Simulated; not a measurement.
# MgF2 (P4_2/mnm): the host for defect calculations

Aim: the runs on the perfect crystal MgF2 (P4_2/mnm) that a defect calculation needs first.

Method: plane-wave PAW DFT, PBEsol; single point of the host's primitive cell on a dense mesh; PAW set soft_1, in the first sound run; inputs show where later runs differ.

## Step 1: Set-up

The structure is tetragonal, space group P4_2/mnm (No. 136). The conventional cell has a = 4.570 Å, b = 4.570 Å, c = 3.018 Å, α = 90.00°, β = 90.00°, γ = 90.00°. Mg has 6 F at 1.96 to 1.97 Å nearest. Nearest to F lie 3 Mg at 1.96 to 1.97 Å. Farther neighbours and most contacts between anions are not listed.

## Step 2: Primitive cell on a dense mesh

A dense mesh gives the host's converged energy, against which the supercell's sampling is tested.

dense/input.yaml

```yaml
crystal:
  lattice:
    - [4.5697780857, 0.0, 0.0]
    - [0.0, 4.5697780857, 0.0]
    - [0.0, 0.0, 3.017686566]
  atoms:
    - { symbol: Mg, position: [0.5, 0.5, 0.5] }
    - { symbol: Mg, position: [0.0, 0.0, 0.0] }
    - { symbol: F, position: [0.6965373847, 0.6965373847, 0.0] }
    - { symbol: F, position: [0.8034626153, 0.1965373847, 0.5] }
    - { symbol: F, position: [0.3034626153, 0.3034626153, 0.0] }
    - { symbol: F, position: [0.1965373847, 0.8034626153, 0.5] }
basis:
  ecutwfc: 420
  xc_grid: 2
hamiltonian:
  xc: pbesol
  pseudopotentials: { kind: paw, paw: { folder: soft_1 }, xc_functional: pbe }
kpoints:
  mp_grid: { grid: [6, 6, 9] }
scf:
  occupations: { method: fermi_dirac, width: 0.01 }
  max_iter: 80
```

On the command line:

```bash
> dft run input.yaml --threads 4 --pin off --max-ram 7536MiB --backend cpu --events-out ev --progress --plain --runs-dir out
```

Numbers of over 12 decimals in the logs are rounded to 6 here.

The log of the run:

```text
Engine: dft, aarch64-unknown-linux-gnu
Pseudopotentials: kind: paw
Pseudopotential: Mg, paw, valence charge 10, recommended cutoff 420 eV (normal), soft_1/Mg.paw
Pseudopotential: F, paw, valence charge 7, recommended cutoff 420 eV (normal), soft_1/F.paw
Functional definition: PBEsol
  exchange = pbesol_x
  correlation = pbesol_c
Crystal: 6 atoms, lattice volume = 63.018 Å³
Basis set: ecut = 420 eV, 1219 PW (Γ), exchange–correlation on 64×64×48 points (8 copies of the dense FFT grid, shifted against one another)
Bands: 30, of which v1, the nominal top of the filled ones, is band 24 counted from 1 (23 counted from 0)
Symmetry: 16 space group operations
Space group: P42/mnm (ITA 136), of the structure as read, at distance tolerance 4.0e-5 Å
k-points: 50 of 324
Non-local potential: Mg, projectors of the file, l = 0: 3, l = 1: 2, l = 2: 1
Non-local potential: F, projectors of the file, l = 0: 2, l = 1: 2, l = 2: 1
PAW form: soft (Blöchl's): semilocal exchange-correlation on the pseudo side does not see the compensation charge
PAW frozen core: Mg, regenerated for the run's functional, and the local potential with it (the file was generated under x = pbe(κ = 0.804, μ = 0.219515), c = pbe(β = 0.066725))
PAW frozen core: F, regenerated for the run's functional, and the local potential with it (the file was generated under x = pbe(κ = 0.804, μ = 0.219515), c = pbe(β = 0.066725))
PAW one-centre angular grid: Mg, 110 points (default); XC on 64 Gauss nodes
PAW one-centre angular grid: F, 110 points (default); XC on 64 Gauss nodes
Initial density: superposition of atomic densities (chi_scale 0.1, normalization cell, long waves kept (reshape's long-wave potential 0.01 eV rms))
Initial wavefunctions: pseudopotential atomic-orbital guess
Functional: x = pbesol(κ = 0.804, μ = 0.123457), c = pbesol(β = 0.046)
SCF iter   1: F=—  HF=-7037.908715 eV  |F-HF|=—  |Δ(HF+E_count)|=         —  Δρ=1.16e-1  dr2=5.73e0  ethr=3.10e-3  ⟨swp⟩=6.1  Hψ=7225  notcnv=0
preconditioner: auto → Resta (q_TF=auto, 2.607 Å⁻¹)  ε∞=3.0  [insulator: Δε(μ)=5.777 eV  Ē_g=18.937 eV  σ=0.010 eV  W_gap=1.00  n_scr=18 (ndim 8)  ℏωp=26.5 eV  f_vac=0.000  D(μ)=0.00/eV (n_scr^D=0)  ε∞_Penn≈3.0]
SCF iter   2: F=—  HF=-7036.160229 eV  |F-HF|=—  |Δ(HF+E_count)|=    1.75e0  Δρ=4.84e-2  dr2=1.29e0  ethr=3.10e-3  ⟨swp⟩=3.0  Hψ=3380  notcnv=0  defer=95
SCF iter   3: F=—  HF=-7035.905379 eV  |F-HF|=—  |Δ(HF+E_count)|=   2.55e-1  Δρ=1.84e-2  dr2=2.24e-1  ethr=2.70e-3  ⟨swp⟩=2.7  Hψ=2697  notcnv=0  defer=95
SCF iter   4: F=—  HF=-7035.852132 eV  |F-HF|=—  |Δ(HF+E_count)|=   5.32e-2  Δρ=4.04e-3  dr2=1.19e-2  ethr=4.68e-4  ⟨swp⟩=3.6  Hψ=2758  notcnv=0  defer=95
SCF iter   5: F=—  HF=-7035.852605 eV  |F-HF|=—  |Δ(HF+E_count)|=   4.73e-4  Δρ=1.19e-3  dr2=6.66e-4  ethr=2.48e-5  ⟨swp⟩=2.3  Hψ=2577  notcnv=0  defer=48
automatic band count: iteration 5 solves 29 bands in place of 30: the levels show a gap, and the empty bands left out lie too high to hold charge; the band table lists the bands solved (type scf.n_extra_bands for more)
SCF iter   6: F=—  HF=-7035.853340 eV  |F-HF|=—  |Δ(HF+E_count)|=   7.35e-4  Δρ=1.46e-4  dr2=1.14e-5  ethr=1.39e-6  ⟨swp⟩=2.4  Hψ=2330  notcnv=0  defer=48
SCF iter   7: F=—  HF=-7035.853356 eV  |F-HF|=—  |Δ(HF+E_count)|=   1.60e-5  Δρ=4.66e-5  dr2=5.18e-7  ethr=2.37e-8  ⟨swp⟩=2.0  Hψ=2646  notcnv=0  defer=48
SCF iter   8: F=-7035.853356 eV  HF=-7035.853356 eV  |F-HF|=2.11e-8  |Δ(HF+E_count)|=   6.13e-8  Δρ=5.75e-6  dr2=1.82e-8  ethr=2.08e-10  ⟨swp⟩=3.0  Hψ=3639  notcnv=0
SCF 1 converged in 8 iterations: F = -7035.853356 eV  dr2 = 1.82e-8
  greatest PAW one-centre occupation: 1.000 electrons in one spin orbital (limit 2), on the Mg atom at site 1 (counted from 0), in its partial waves of l = 0
SCF converged after 8 iterations
Free energy (F): -7035.853356 eV
Harris-Foulkes:  -7035.853356 eV  (|F-HF|=2.11e-8)
Internal energy: -7035.853356 eV  (E = F + TS)
E sigma→0 (E₀):  -7035.853356 eV
Fermi energy:    6.246690 eV
--- Per-component energies (eV) ---
  E_band       = -802.915365
  E_kinetic    = 939.938724
  E_local      = -5446.522448  (includes V_loc(G=0)·N_el)
  E_nonlocal   = 741.041559
  E_hartree    = 1901.344274
  E_xc         = -359.796855
  E_vxc        = -464.792869  (∫ρ·V_xc dr)
  E_paw        = -1372.753412  (= ΣΔE_a)
  E_vpaw       = -375.273222  (= ΣTr[D̂ρ^β])
  E_aug_tail   = 0.001935  (compensation charges beyond the density's cutoff)
  E_ewald      = -3439.394627
  E_core_change = 0.287495  (= ΣΔE_core)
  E_smearing   = -0.000000  (= −TS)
  E_closure    = 0.000000  (closes the sum)
  Σ components = -7035.853356   (vs F -7035.853356, Δ=0.00e0)
```

The job ended after 2 s (4 threads of Arm Neoverse V1, shared host; peak memory 0.35 GiB; 5.8 s of CPU time).

## Step 3: Self-consistent run

This step: plane-wave PAW DFT, PBEsol; single point of the defect-free supercell, a test of its k-points; PAW set soft_1.

System of this step: MgF2 (P4_2/mnm). The cell holds 72 atoms: 24 Mg and 48 F. Cell: a = 9.140 Å, b = 9.140 Å, c = 9.053 Å, α = 90.0°, β = 90.0°, γ = 90.0°.

pristine.sampling/input.yaml

```yaml
crystal:
  lattice:
    - [9.1395561714, 0.0, 0.0]
    - [0.0, 9.1395561714, 0.0]
    - [0.0, 0.0, 9.0530596979]
  atoms:
    - { symbol: Mg, position: [0.25, 0.25, 0.1666666667] }
    - { symbol: Mg, position: [0.0, 0.0, 0.0] }
    - { symbol: F, position: [0.3482686924, 0.3482686924, 0.0] }
    - { symbol: F, position: [0.4017313076, 0.0982686924, 0.1666666667] }
    - { symbol: F, position: [0.1517313076, 0.1517313076, 0.0] }
    - { symbol: F, position: [0.0982686924, 0.4017313076, 0.1666666667] }
    - { symbol: Mg, position: [0.25, 0.25, 0.5] }
    - { symbol: Mg, position: [0.0, 0.0, 0.3333333333] }
    - { symbol: F, position: [0.3482686924, 0.3482686924, 0.3333333333] }
    - { symbol: F, position: [0.4017313076, 0.0982686924, 0.5] }
    - { symbol: F, position: [0.1517313076, 0.1517313076, 0.3333333333] }
    - { symbol: F, position: [0.0982686924, 0.4017313076, 0.5] }
    - { symbol: Mg, position: [0.25, 0.25, 0.8333333333] }
    - { symbol: Mg, position: [0.0, 0.0, 0.6666666667] }
    - { symbol: F, position: [0.3482686924, 0.3482686924, 0.6666666667] }
    - { symbol: F, position: [0.4017313076, 0.0982686924, 0.8333333333] }
    - { symbol: F, position: [0.1517313076, 0.1517313076, 0.6666666667] }
    - { symbol: F, position: [0.0982686924, 0.4017313076, 0.8333333333] }
    - { symbol: Mg, position: [0.25, 0.75, 0.1666666667] }
    - { symbol: Mg, position: [0.0, 0.5, 0.0] }
    - { symbol: F, position: [0.3482686924, 0.8482686924, 0.0] }
    - { symbol: F, position: [0.4017313076, 0.5982686924, 0.1666666667] }
    - { symbol: F, position: [0.1517313076, 0.6517313076, 0.0] }
    - { symbol: F, position: [0.0982686924, 0.9017313076, 0.1666666667] }
    - { symbol: Mg, position: [0.25, 0.75, 0.5] }
    - { symbol: Mg, position: [0.0, 0.5, 0.3333333333] }
    - { symbol: F, position: [0.3482686924, 0.8482686924, 0.3333333333] }
    - { symbol: F, position: [0.4017313076, 0.5982686924, 0.5] }
    - { symbol: F, position: [0.1517313076, 0.6517313076, 0.3333333333] }
    - { symbol: F, position: [0.0982686924, 0.9017313076, 0.5] }
    - { symbol: Mg, position: [0.25, 0.75, 0.8333333333] }
    - { symbol: Mg, position: [0.0, 0.5, 0.6666666667] }
    - { symbol: F, position: [0.3482686924, 0.8482686924, 0.6666666667] }
    - { symbol: F, position: [0.4017313076, 0.5982686924, 0.8333333333] }
    - { symbol: F, position: [0.1517313076, 0.6517313076, 0.6666666667] }
    - { symbol: F, position: [0.0982686924, 0.9017313076, 0.8333333333] }
    - { symbol: Mg, position: [0.75, 0.25, 0.1666666667] }
    - { symbol: Mg, position: [0.5, 0.0, 0.0] }
    - { symbol: F, position: [0.8482686924, 0.3482686924, 0.0] }
    - { symbol: F, position: [0.9017313076, 0.0982686924, 0.1666666667] }
    - { symbol: F, position: [0.6517313076, 0.1517313076, 0.0] }
    - { symbol: F, position: [0.5982686924, 0.4017313076, 0.1666666667] }
    - { symbol: Mg, position: [0.75, 0.25, 0.5] }
    - { symbol: Mg, position: [0.5, 0.0, 0.3333333333] }
    - { symbol: F, position: [0.8482686924, 0.3482686924, 0.3333333333] }
    - { symbol: F, position: [0.9017313076, 0.0982686924, 0.5] }
    - { symbol: F, position: [0.6517313076, 0.1517313076, 0.3333333333] }
    - { symbol: F, position: [0.5982686924, 0.4017313076, 0.5] }
    - { symbol: Mg, position: [0.75, 0.25, 0.8333333333] }
    - { symbol: Mg, position: [0.5, 0.0, 0.6666666667] }
    - { symbol: F, position: [0.8482686924, 0.3482686924, 0.6666666667] }
    - { symbol: F, position: [0.9017313076, 0.0982686924, 0.8333333333] }
    - { symbol: F, position: [0.6517313076, 0.1517313076, 0.6666666667] }
    - { symbol: F, position: [0.5982686924, 0.4017313076, 0.8333333333] }
    - { symbol: Mg, position: [0.75, 0.75, 0.1666666667] }
    - { symbol: Mg, position: [0.5, 0.5, 0.0] }
    - { symbol: F, position: [0.8482686924, 0.8482686924, 0.0] }
    - { symbol: F, position: [0.9017313076, 0.5982686924, 0.1666666667] }
    - { symbol: F, position: [0.6517313076, 0.6517313076, 0.0] }
    - { symbol: F, position: [0.5982686924, 0.9017313076, 0.1666666667] }
    - { symbol: Mg, position: [0.75, 0.75, 0.5] }
    - { symbol: Mg, position: [0.5, 0.5, 0.3333333333] }
    - { symbol: F, position: [0.8482686924, 0.8482686924, 0.3333333333] }
    - { symbol: F, position: [0.9017313076, 0.5982686924, 0.5] }
    - { symbol: F, position: [0.6517313076, 0.6517313076, 0.3333333333] }
    - { symbol: F, position: [0.5982686924, 0.9017313076, 0.5] }
    - { symbol: Mg, position: [0.75, 0.75, 0.8333333333] }
    - { symbol: Mg, position: [0.5, 0.5, 0.6666666667] }
    - { symbol: F, position: [0.8482686924, 0.8482686924, 0.6666666667] }
    - { symbol: F, position: [0.9017313076, 0.5982686924, 0.8333333333] }
    - { symbol: F, position: [0.6517313076, 0.6517313076, 0.6666666667] }
    - { symbol: F, position: [0.5982686924, 0.9017313076, 0.8333333333] }
basis:
  ecutwfc: 420
  xc_grid: 2
hamiltonian:
  xc: pbesol
  pseudopotentials: { kind: paw, paw: { folder: soft_1 }, xc_functional: pbe }
kpoints:
  mp_grid: { grid: [1, 1, 1], shift: [0.25, 0.25, 0.25] }
scf:
  occupations: { method: fermi_dirac, width: 0.01 }
  max_iter: 80
```

The log of the run:

```text
[...]
Crystal: 72 atoms, lattice volume = 756.216 Å³
Basis set: ecut = 420 eV, 14787 PW (Γ), exchange–correlation on 128×128×128 points (8 copies of the dense FFT grid, shifted against one another)
Bands: 360, of which v1, the nominal top of the filled ones, is band 288 counted from 1 (287 counted from 0)
Symmetry: 48 space group operations
k-points: 1
[...]
SCF iter   1: F=—  HF=-84454.904313 eV  |F-HF|=—  |Δ(HF+E_count)|=         —  Δρ=1.16e-1  dr2=6.87e1  ethr=3.10e-3  ⟨swp⟩=6.0  Hψ=1524  notcnv=0  defer=12
[...]
SCF iter   9: F=-84430.238146 eV  HF=-84430.238146 eV  |F-HF|=3.20e-9  |Δ(HF+E_count)|=   2.51e-7  Δρ=4.67e-6  dr2=9.31e-8  ethr=1.31e-10  ⟨swp⟩=3.0  Hψ=812  notcnv=0
SCF 1 converged in 9 iterations: F = -84430.238146 eV  dr2 = 9.31e-8
[...]
SCF converged after 9 iterations
Free energy (F): -84430.238146 eV
[...]
Internal energy: -84430.238146 eV  (E = F + TS)
E sigma→0 (E₀):  -84430.238146 eV
Fermi energy:    6.493811 eV
[...]
```

It took 6.5 s on 4 threads; peak memory 1.4 GiB; 24 s of CPU time.

Numbers from this step:

| Quantity | Value |
| --- | --- |
| energy over dense mesh | 2.95e-5 eV/atom |

[end of part 1 of 3]

[Logs are printed without paths, hosts, clocks, repeated set-up lines and the standing remarks that a program may print on its own settings, such as how far it seeks lower states.]

[Hosts, paths, dates, database ids (printed as entryN), source tags and the programs' standing remarks are cut or masked in the printed files.]

[Runs of the host that timed out are not shown.]

[For some hosts the program warned that the k-mesh of the response run may be too coarse for force constants and the static dielectric constant; such warnings are not always shown.]
